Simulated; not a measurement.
# Te2Pd (P-3m1): electron–phonon coupling and resistivity, part 2 of 4

Question: is the lattice of Te2Pd (P-3m1) stable, and if so, what are its coupling constant and resistivity?

DFT PBEsol, scalar-relativistic, plane waves, PAW.

So far. Step 2 (Rough relaxation): The largest force is now 0.034 eV/Å and the largest stress component 0.082 GPa.

## 3. Relaxation

The structure is brought to rest under this functional.

The input, input.yaml:

```yaml
crystal:
  lattice:
    - [4.0386724073, 0.0, 0.0]
    - [-2.0193362036, 3.4975929023, 0.0]
    - [0.0, 0.0, 5.0869261344]
  atoms:
    - { symbol: Te, position: [0.3333333333, 0.6666666667, 0.2659233645] }
    - { symbol: Te, position: [0.6666666667, 0.3333333333, 0.7340766355] }
    - { symbol: Pd, position: [0.0, 0.0, 0.0] }
kpoints:
  mp_grid: { grid: [9, 9, 6] }
hamiltonian:
  xc: pbesol
scf:
  occupations: { method: gaussian, width: 0.1 }
output:
  forces: true
  stress: true
  eigenvalues: true
  write_density: true
  write_potential: true
  elf: true
  volumetric_format: npy
relax:
  adjacent_minimum: "off"
  f_tol: 0.005
  max_steps: 80
  cell: { stress_tol: 0.05 }
```

The run is started by

```
dft run input.yaml --threads 8 --pin off --max-ram 16384MiB --backend cpu --events-out ev --progress --plain --runs-dir out
```

Numbers of over 12 decimals in the logs are rounded to 6 here.

What it wrote:

```text
[the first part of the log is left out]
  E_paw        = -12854.531238  (= ΣΔE_a)
  E_vpaw       = -1090.511990  (= ΣTr[D̂ρ^β])
  E_aug_tail   = -0.000177  (compensation charges beyond the density's cutoff)
  E_ewald      = -5762.782004
  E_core_change = 1.052154  (= ΣΔE_core)
  E_smearing   = -0.004877  (= −TS)
  E_closure    = -0.000000  (closes the sum)
  Σ components = -20710.783632   (vs F -20710.783632, Δ=0.00e0)
--- Forces (eV/Å), atoms counted from 1 ---
  atom   1  Te    -0.00000000    -0.00000000    -0.00012474
  atom   2  Te     0.00000000     0.00000000     0.00012474
  atom   3  Pd     0.00000000     0.00000000     0.00000000
  max |Σ_I F_I| component: 2.71e-20 eV/Å
--- Stress (GPa, compression-positive) ---
       -0.003057       0.000000      -0.000000
        0.000000      -0.003057       0.000000
       -0.000000       0.000000      -0.000607
  P = ⅓ Tr σ = -0.0022 GPa (-0.022 kbar)
--- Band table (eV; the first three rows and the last of 62) ---
[...]
--- Relaxed structure (5 steps of the walk, 5 accepted, 1 SCFs on fresh bases) ---
[...]
cell:  # Å, volume = 71.7971 Å³
    - [4.047183, -2.8928215787830804e-11, -4.350988740596036e-19]
    - [-2.023592, 3.504964, -4.350988740542136e-19]
    - [-5.4803054328542835e-19, -9.492167450464258e-19, 5.061397]
  atoms:
    - { symbol: Te, position: [0.333333, 0.666667, 0.265607] }
    - { symbol: Te, position: [0.666667, 0.333333, 0.734393] }
    - { symbol: Pd, position: [0, 0, 0] }
```

The job ended after 7.3 s (8 threads of Arm Neoverse V1, shared host; peak memory 0.53 GiB; 52 s of CPU time).

Step by step:

```csv
step,energy less that of the first step (eV),largest force component (eV/Å),pressure (GPa),volume (Å³)
1,0.0000,0.0179,-0.04,71.86
2,-0.0001,0.0545,0.04,71.91
3,-0.0004,0.0091,0.12,71.63
4,-0.0004,0.0084,-0.05,71.82
5,-0.0004,0.0001,0.00,71.80
6,-0.0004,0.0001,0.00,71.80
```

The log counts 1 steps on a newly chosen plane-wave basis, not all of them marked here; energy and pressure can jump at such steps.

```csv
"conventional cell, symmetrised",before,after,change
a (Å),4.039,4.047,+0.2 %
b (Å),4.039,4.047,+0.2 %
c (Å),5.087,5.061,-0.5 %
volume (Å³/atom),23.95,23.93,-0.1 %
```

The relaxed structure:

```cif
data_structure
_symmetry_space_group_name_H-M 'P 1'
_symmetry_Int_Tables_number 1
_cell_length_a 4.0472
_cell_length_b 4.0472
_cell_length_c 5.0614
_cell_angle_alpha 90.000
_cell_angle_beta 90.000
_cell_angle_gamma 120.000
_cell_volume 71.80
loop_
_atom_site_label
_atom_site_type_symbol
_atom_site_fract_x
_atom_site_fract_y
_atom_site_fract_z
_atom_site_occupancy
Te1 Te 0.33333 0.66667 0.26561 1
Te2 Te 0.66667 0.33333 0.73439 1
Pd3 Pd 0.00000 0.00000 0.00000 1
```

Numbers from this step:

* pressure: -0.002240 GPa
* volume per atom: 23.93 Å³

Electrostatic potential energy in the ac plane at fractional y = 0.333, with atoms of Te within 0.2 Å of it. With pseudopotentials it is smooth inside the atoms' cores, unlike the true potential.

Ten even steps from '0' (-6 eV) to '9' (46 eV), each cell a mean:
```
33333332111233
33333320000023
33333300465102
34443202999501
34443202999501
34443300697202
34444310011013
44444332100133
44444433333333
33333344433444
33333344444443
32223344444443
32223344444443
33223344444443
33333344444443
33333344444443
33333333333333
```
Columns run along a (4.0 Å; values clipped at the 3rd and 97th percentile), rows up along c (5.1 Å). Atoms in or near the plane, at fractional coordinates: Te at (0.67, 0.73).

ELF in the ac plane at fractional y = 0.333, with atoms of Te within 0.2 Å of it. It is the smooth field of the valence electrons, not physical close to the nuclei.

Values, 17 rows by 14 columns, each cell a mean:
```
0.23 0.21 0.22 0.21 0.22 0.28 0.42 0.46 0.44 0.43 0.44 0.46 0.44 0.33
0.29 0.22 0.21 0.21 0.26 0.40 0.51 0.48 0.42 0.39 0.41 0.45 0.51 0.46
0.40 0.25 0.20 0.22 0.35 0.51 0.51 0.42 0.22 0.13 0.18 0.34 0.49 0.54
0.46 0.27 0.18 0.21 0.41 0.54 0.49 0.32 0.05 0.02 0.04 0.20 0.46 0.54
0.47 0.25 0.13 0.18 0.42 0.55 0.49 0.30 0.03 0.02 0.02 0.17 0.46 0.54
0.42 0.20 0.09 0.13 0.36 0.54 0.52 0.41 0.15 0.07 0.12 0.31 0.51 0.55
0.31 0.14 0.08 0.10 0.26 0.47 0.56 0.53 0.43 0.36 0.40 0.50 0.56 0.54
0.21 0.15 0.14 0.14 0.19 0.33 0.53 0.58 0.57 0.55 0.56 0.58 0.55 0.42
0.22 0.26 0.31 0.29 0.23 0.23 0.34 0.48 0.59 0.61 0.60 0.54 0.38 0.26
0.35 0.45 0.51 0.49 0.38 0.26 0.20 0.24 0.33 0.38 0.35 0.27 0.20 0.22
0.48 0.56 0.58 0.57 0.50 0.37 0.19 0.12 0.11 0.12 0.12 0.11 0.17 0.29
0.54 0.58 0.59 0.58 0.55 0.45 0.23 0.11 0.05 0.04 0.05 0.08 0.19 0.37
0.54 0.58 0.59 0.59 0.56 0.46 0.25 0.11 0.04 0.03 0.04 0.07 0.21 0.39
0.49 0.55 0.57 0.56 0.51 0.41 0.23 0.12 0.05 0.03 0.04 0.08 0.20 0.34
0.38 0.43 0.45 0.45 0.40 0.32 0.20 0.12 0.07 0.05 0.06 0.09 0.18 0.27
0.26 0.28 0.29 0.28 0.27 0.24 0.19 0.17 0.15 0.15 0.15 0.16 0.18 0.22
0.22 0.22 0.23 0.23 0.22 0.22 0.25 0.29 0.32 0.33 0.33 0.31 0.26 0.23
```
Columns run along a (4.0 Å), rows up along c (5.1 Å). Atoms in or near the plane, at fractional coordinates: Te at (0.67, 0.73).

Valence density in the ac plane at fractional y = 0.333, with atoms of Te within 0.2 Å of it. It is the smooth field of the valence electrons, not physical close to the nuclei.

Values in e/Å³, 17 rows by 14 columns, each cell a mean:
```
 0  0  0  0  0  0  0  0  0  0  0  0  0  0
 0  0  0  0  0  0  0  1  1  1  1  1  0  0
 0  0  0  0  0  0  1  1  4  7  5  2  1  0
 0  0  0  0  0  0  1  3  9 14 11  5  1  0
 0  0  0  0  0  0  1  3 11 16 12  6  1  0
 0  0  0  0  0  0  1  2  6  9  7  3  1  0
 0  0  0  0  0  0  0  1  2  3  2  1  0  0
 0  0  0  0  0  0  0  0  1  1  1  0  0  0
 0  0  0  0  0  0  0  0  0  0  0  0  0  0
 0  0  0  0  0  0  0  0  0  0  0  0  0  0
 0  0  0  0  0  0  0  0  0  0  0  0  0  0
 0  0  0  0  0  0  0  0  0  0  0  0  0  0
 0  0  0  0  0  0  0  0  0  0  0  0  0  0
 0  0  0  0  0  0  0  0  0  0  0  0  0  0
 0  0  0  0  0  0  0  0  0  0  0  0  0  0
 0  0  0  0  0  0  0  0  0  0  0  0  0  0
 0  0  0  0  0  0  0  0  0  0  0  0  0  0
```
Columns run along a (4.0 Å), rows up along c (5.1 Å). Atoms in or near the plane, at fractional coordinates: Te at (0.67, 0.73).

The largest force is now 1.2e-4 eV/Å and the largest stress component 0.0031 GPa.

## 4. Relaxing tightly for phonons

Phonons are second derivatives about the minimum, so the remaining forces must be small: the thresholds are tightened.

The input, input.yaml:

```yaml
crystal:
  lattice:
    - [4.0471834482, 0.0, 0.0]
    - [-2.0235917241, 3.50496368, 0.0]
    - [0.0, 0.0, 5.0613973576]
  atoms:
    - { symbol: Te, position: [0.3333333333, 0.6666666667, 0.2656066044] }
    - { symbol: Te, position: [0.6666666667, 0.3333333333, 0.7343933956] }
    - { symbol: Pd, position: [0.0, 0.0, 0.0] }
kpoints:
  mp_grid: { grid: [9, 9, 6] }
hamiltonian:
  xc: pbesol
scf:
  occupations: { method: methfessel_paxton, width: 0.2 }
output:
  forces: true
  stress: true
  eigenvalues: true
relax:
  adjacent_minimum: "off"
  f_tol: 0.001
  max_steps: 60
  cell: { stress_tol: 0.01 }
```

What it wrote:

```text
[the first part of the log is left out]
  E_paw        = -12854.529154  (= ΣΔE_a)
  E_vpaw       = -1090.508804  (= ΣTr[D̂ρ^β])
  E_aug_tail   = -0.000176  (compensation charges beyond the density's cutoff)
  E_ewald      = -5763.827619
  E_core_change = 1.052154  (= ΣΔE_core)
  E_smearing   = 0.003908  (= −TS)
  E_closure    = -0.000000  (closes the sum)
  Σ components = -20710.779883   (vs F -20710.779883, Δ=0.00e0)
--- Forces (eV/Å), atoms counted from 1 ---
  atom   1  Te    -0.00000000     0.00000000    -0.00076247
[...]
0.000000       0.002865      -0.000000
       -0.000000      -0.000000       0.003295
  P = ⅓ Tr σ = 0.0030 GPa (0.030 kbar)
--- Band table (eV; the first three rows and the last of 62) ---
[...]
--- Relaxed structure (4 steps of the walk, 3 accepted, 1 SCFs on fresh bases) ---
[...]
cell:  # Å, volume = 71.7727 Å³
    - [4.047406, 0, -1.774589328538199e-19]
    - [-2.023703, 3.505157, 0]
    - [-2.2192969142965003e-19, 0, 5.059120]
  atoms:
    - { symbol: Te, position: [0.333333, 0.666667, 0.265649] }
    - { symbol: Te, position: [0.666667, 0.333333, 0.734351] }
    - { symbol: Pd, position: [0, 0, 0] }
```

It took 5.6 s on 8 threads; peak memory 0.52 GiB; 39 s of CPU time.

Little changed from the start: no atom moved by 0.005 Å and no cell edge by 0.1 %.

This step gave:

- pressure: 0.003008 GPa
- volume per atom: 23.92 Å³

The largest force is now 7.6e-4 eV/Å and the largest stress component 0.0033 GPa, small enough for phonons.

## 5. Lattice stability: q 2×2×2, k 4×4×4

Couplings are defined for a stable lattice alone, so phonons come first.

The input, input.yaml:

```yaml
crystal:
  lattice:
    - [4.047406115, 0.0, 0.0]
    - [-2.0237030575, 3.505156515, 0.0]
    - [0.0, 0.0, 5.0591199262]
  atoms:
    - { symbol: Te, position: [0.3333333333, 0.6666666667, 0.2656486434] }
    - { symbol: Te, position: [0.6666666667, 0.3333333333, 0.7343513566] }
    - { symbol: Pd, position: [0.0, 0.0, 0.0] }
kpoints:
  mp_grid: { grid: [4, 4, 4] }
hamiltonian:
  xc: pbesol
scf:
  occupations: { method: methfessel_paxton, width: 0.2 }
output:
  eigenvalues: true
phonons:
  method: dfpt
  qmesh: [2, 2, 2]
  temperatures: { t_max: 1000, t_step: 50 }
  qpath:
    path:
      - [[0.0, 0.0, 0.0], [0.5, 0.0, 0.0], [0.33333333, 0.33333333, 0.0], [0.0, 0.0, 0.0], [0.0, 0.0, 0.5], [0.5, 0.0, 0.5], [0.33333333, 0.33333333, 0.5], [0.0, 0.0, 0.5]]
      - [[0.5, 0.0, 0.5], [0.5, 0.0, 0.0]]
      - [[0.33333333, 0.33333333, 0.5], [0.33333333, 0.33333333, 0.0]]
    npoints: 10
```

What it wrote:

```text
Warning: phonons: the dynamical matrix that this run interpolates holds no multipole term above the dipole-dipole one, and a site of this crystal is no centre of inversion, so its interpolated transverse optical and acoustic branches and sound speeds can stay off near Gamma, and the density of states and the thermodynamics with them. What a run solves at a wave vector of phonons.qpoints, Gamma apart, where the deck admits one, is free of this, and under fd what a larger phonons.supercell samples
[...]
Crystal: 3 atoms, lattice volume = 71.773 Å³
Basis set: ecut = 420 eV, 1397 PW (Γ), exchange–correlation on 60×60×72 points (8 copies of the dense FFT grid, shifted against one another)
Bands: 30, of which v1, the nominal top of the filled ones, is band 25 counted from 1 (24 counted from 0)
Symmetry: 12 space group operations
k-points: 13 of 64
[...]
SCF iter   1: F=—  HF=-20710.784355 eV  |F-HF|=—  |Δ(HF+E_count)|=         —  Δρ=9.40e-3  dr2=7.29e-2  ethr=1.77e-3  ⟨swp⟩=5.8  Hψ=1609  notcnv=0
[...]
SCF iter  11: F=-20710.771387 eV  HF=-20710.771387 eV  |F-HF|=1.46e-11  |Δ(HF+E_count)|=  1.46e-11  S|Δr|=    0.00e0  Δρ=9.58e-8  dr2=7.36e-12  ethr=1.00e-12  ⟨swp⟩=7.7  Hψ=1994  notcnv=0
SCF 1 converged in 11 iterations: F = -20710.771387 eV  dr2 = 7.36e-12
[...]
SCF iter   1: F=—  HF=-20710.771387 eV  |F-HF|=—  |Δ(HF+E_count)|=         —  Δρ=4.58e-7  dr2=9.64e-11  ethr=5.45e-8  ⟨swp⟩=3.9  Hψ=2643  notcnv=0
eigensolver tolerance schedule: the retry pair's looser diagonalisation over-reported the residual by 282863.96 of it (diagonalisation noise at an unbounded share of the residual, at the tolerance the schedule requests for it); recorded, not acted on — ethr = c·dr2/N_el stays at c = 1.0e-1
[...]
SCF iter   2: F=—  HF=-20710.771387 eV  |F-HF|=—  |Δ(HF+E_count)|=   7.65e-7  S|Δr|=    0.00e0  Δρ=2.69e-7  dr2=2.70e-11  ethr=1.00e-12  ⟨swp⟩=3.8  Hψ=1088  notcnv=0
[...]
SCF iter   4: F=-20710.771387 eV  HF=-20710.771387 eV  |F-HF|=0.00e0  |Δ(HF+E_count)|=  7.28e-12  S|Δr|=    0.00e0  Δρ=8.37e-8  dr2=3.61e-12  ethr=1.00e-12  ⟨swp⟩=2.0  Hψ=764  notcnv=0
SCF 2 converged in 4 iterations: F = -20710.771387 eV  dr2 = 3.61e-12
phonons: the bands overlap, so this run is a metal and interpolates without the dipole-dipole term. If the crystal is really an insulator or semiconductor, its LO-TO splitting is missing
NSCF: frozen V_eff on 13 k-points
WARN: eigensolver did not converge (k=5): 1 band(s) unlocked after 20 sweeps at ethr=1.44e-12 eV (storage-precision floor; scheduled 1.00e-12 eV) (lowest unlocked band 29, counted from 0; max residual 5.95e-6 eV among the unlocked bands, 5.95e-6 eV over every band; other slots of this pass that fall short are told together in one closing line; warning suppressed until the next SCF loop or pass starts)
[...]
DFPT response loops at q = (0, 0, 0) (fractional): preconditioner auto → Kerker (q_TF=auto, 2.569 Å⁻¹) (partly filled bands, converged f_vac=0.006); β = 1.00, the filter's whole step (`scf.mixing.beta` (0.50) is not read by the response loops under this deck's `scf.mixing.preconditioner`; to damp them name `kerker` or `kerker_dos`, under which they read `scf.mixing.beta`, and type it under 1.00, their step now; both keys bind the ground state too); Broyden in place of MSR1
[...]
SCF converged after 11 iterations
Stability not checked: this state was not tested for a lower state beside it, because cold or Methfessel-Paxton smearing, or corrected tetrahedra, fill the levels in a way that the test cannot read (fill_not_monotonic; see scf.lower_state_search)
Free energy (F): -20710.771387 eV
[...]
Internal energy: -20710.767245 eV  (E = F + TS)
E sigma→0 (E₀):  -20710.770352 eV
Entropy (-TS):   -0.004142 eV (-1.381 meV/atom)
Fermi energy:    13.039572 eV
Step filling:    the computed levels leave a gap of 0.0183 eV = 0.1 smearing widths at the electron count; against every level under it full and every level over it empty, smearing changes F+E_penalty+E_count by -4.773 meV and its σ→0 estimate by -3.738 meV
[...]
--- Band table (eV; the first three rows and the last of 13) ---
  k-point 0: bands = [... 21 lower, 10.6974, 12.9650, 12.9650, 13.6640, 13.6640, 15.0027, 15.9638, 18.1706, ... 1 higher]
  k-point 1: bands = [... 21 lower, 10.7905, 12.4009, 12.4009, 13.7084, 14.4023, 14.4023, 16.5397, 18.9202, ... 1 higher]
  k-point 2: bands = [... 21 lower, 11.1717, 12.0639, 12.0639, 12.1779, 14.9853, 14.9853, 17.6964, 18.4763, ... 1 higher]
  k-point 12: bands = [... 21 lower, 9.9224, 10.3451, 10.3854, 10.8369, 15.0174, 15.3790, 18.9893, 19.3121, ... 1 higher]
--- Phonons (Γ-DFPT): 4 representative perturbations + reference (Σ response iterations 13) ---
  ASR residual: 1.102e-4 → 0.000e0 eV/Å²; symmetrization residual: 2.016e-5 eV/Å²
  ASR residual per site (eV/Å²): 6.80e-5 6.80e-5 1.10e-4
  Γ frequencies (cm⁻¹): 0.00 0.00 0.00 67.61 67.61 118.40 173.53 188.75 188.75
--- Phonons (arbitrary-q DFPT): 4 irreducible q on the 2×2×2 mesh ---
  q = [0.0000, 0.0000, 0.0000] (star 1, of the zone-centre solve; hermiticity 4.10e-6, symmetrization 2.69e-12): -0.00 -0.00 0.00 67.61 67.61 118.40 173.53 188.75 188.75
  q = [0.0000, 0.0000, -0.5000] (star 1, 4 solved perturbations in 74 linear systems a pass and spin channel, the states on 24 of 64 k-point pairs; hermiticity 5.08e-6, symmetrization 8.30e-12): 43.86 43.86 73.60 108.93 108.93 135.17 180.75 188.10 188.10
  q = [0.0000, -0.5000, 0.0000] (star 3, 6 solved perturbations on 24 of 64 k-point pairs; hermiticity 9.21e-6, symmetrization 2.68e-13): 60.29 84.30 90.90 103.25 104.34 132.98 166.69 177.10 180.33
[...]
sum rule: each row above includes the acoustic sum rule's correction from the zone centre's row sums; it moved no ω² by more than (0.53 cm⁻¹)²
  mesh force constants: q→R imaginary residual 2.37e-17; ASR residual 1.102e-4 → 0.000e0 eV/Å²; symmetrization residual 1.066e-14 eV/Å²
  interpolated dispersion: 93 rows × 9 modes
  density of states and harmonic sums: on the 18×18×12 q-mesh, interpolated from the force constants of a 2×2×2 supercell (no non-analytic term)
  largest difference from the sums on the solved wave vectors: F 9.38e-2 eV, S 1.24e-4 and C_V 3.01e-5 eV/K
  zero-point energy: 0.065768 eV/cell   skipped modes (ω ≤ 0): 15, of them read as no rigid motion or as one in doubt: 12 (2.469e-2 modes/cell left out, lowest -18.03 cm⁻¹)   left out of the sums: 2.83e-3 of the cell's modes: C_V's classical limit lies that fraction below 3 k_B per atom; for a crystal, a wire or a layer, F and S can be off by more, and a phonons.interpolated_qmesh denser along its periods is the remedy for the sampling
```

Run time: 21 s. Hardware: 8 threads; peak memory 0.65 GiB; 2.4 min of CPU time.

Numbers from this step:

- zero point energy: 0.06577 eV/cell
- share of imaginary modes in the plain interpolation between solved wavevectors: 0.0023
- highest frequency, solved or plainly interpolated: 188.8 cm⁻¹

Solved on the 2×2×2 mesh alone; all other wavevectors are interpolated. Phonon branches along the path, in cm⁻¹:

```csv
point,branch 1,branch 2,branch 3,branch 4,branch 5,branch 6,branch 7,branch 8,branch 9
Γ,0,0,0,68,68,118,174,189,189
halfway,31,36,73,91,104,121,167,184,185
M,60,84,91,103,104,133,167,177,180
halfway,76,83,94,102,107,130,166,177,180
K,84,96,96,102,102,126,164,178,178
halfway,37,56,72,101,105,122,166,182,184
Γ,0,0,0,68,68,118,174,189,189
halfway,29,29,52,91,91,127,177,188,188
A,44,44,74,109,109,135,181,188,188
halfway,35,56,77,100,122,130,174,186,186
L,57,60,72,94,122,136,169,177,184
halfway,57,76,85,92,115,133,168,175,182
H,65,90,90,102,102,128,166,177,177
halfway,37,60,79,103,119,129,172,184,185
A,44,44,74,109,109,135,181,188,188
jump to L,57,60,72,94,122,136,169,177,184
halfway,57,73,90,92,113,134,168,177,182
M,60,84,91,103,104,133,167,177,180
jump to H,65,90,90,102,102,128,166,177,177
halfway,74,94,94,101,101,128,165,178,178
K,84,96,96,102,102,126,164,178,178
```

The phonon branches as a text plot (rows in cm⁻¹):

```
    184 |**********   ***********************  *************
    176 |**    *********   ******   *** ********* ***  **********
    167 |  ****************            ***********     **********
    158 |
    150 |
    141 |
    132 |      ****   *         *****************************
    124 |   ***    *** ***    **     ******        *   *     ****
    115 |***              ****      *      **    ** *   **
    106 |   *************        *****       * ********   **
     98 |    ***  *****  *      *     *  **  **        *  * *****
     89 |  ** * ** * * * **            **  *******      ******
     80 | ** * ******** * **   *      * *  **  *  *    ** **   **
     72 |** *     *    *   ****  *** *   ***    *  * **  *   **
     63 |      ***     ***      *   **   **  **  ****  ** ***
     54 |     *         *           * *******  *       ***
     46 |  * *           **    *  **    *       *    **
     37 |   *             **    **  ****         ****
     28 | * *
     20 |* *             * ** **
     11 | *                 * *
      2 |*                   *
     -6 |*
    -15 | **              ***
         Γ      M   K        Γ    A      L    H      A|L  M|H   K
```

Lowest modes at the softest wavevector of the mesh. Modes at q = (0.000, 0.000, 0.500), with each element's share of the kinetic energy:

```csv
mode,frequency (cm⁻¹),Te %,Pd %
1,43.9,70,30
2,43.9,70,30
3,73.6,70,30
4,108.9,100,0
5,108.9,100,0
6,135.2,100,0
```

Displacements in mode 1 (43.9 cm⁻¹), the largest set to 1, in the home cell (x, y, z of the real part, then of the imaginary part):
```
Te1  0.21  0.98  0.00 -0.13  0.03  0.00
Te2 -0.21 -0.98  0.00  0.13 -0.03  0.00
Pd3  0.21  1.00  0.00 -0.13  0.03  0.00
```

Displacements in mode 6 (135.2 cm⁻¹), the largest set to 1, in the home cell:
```
Te1 0.00 0.00 1.00
Te2 0.00 0.00 1.00
Pd3 0.00 0.00 0.00
```

Among the solved wavevectors the lowest mode, translations apart, is 43.9 cm⁻¹, so these are real on this k mesh.

(Continued in part 3 of 4.)

[Logs are printed without paths, hosts, clocks, repeated set-up lines and the standing remarks that a program may print on its own settings, such as how far it seeks lower states.]

[Hosts, paths, dates, database ids (printed as entryN), source tags and the programs' standing remarks are cut or masked in the printed files.]
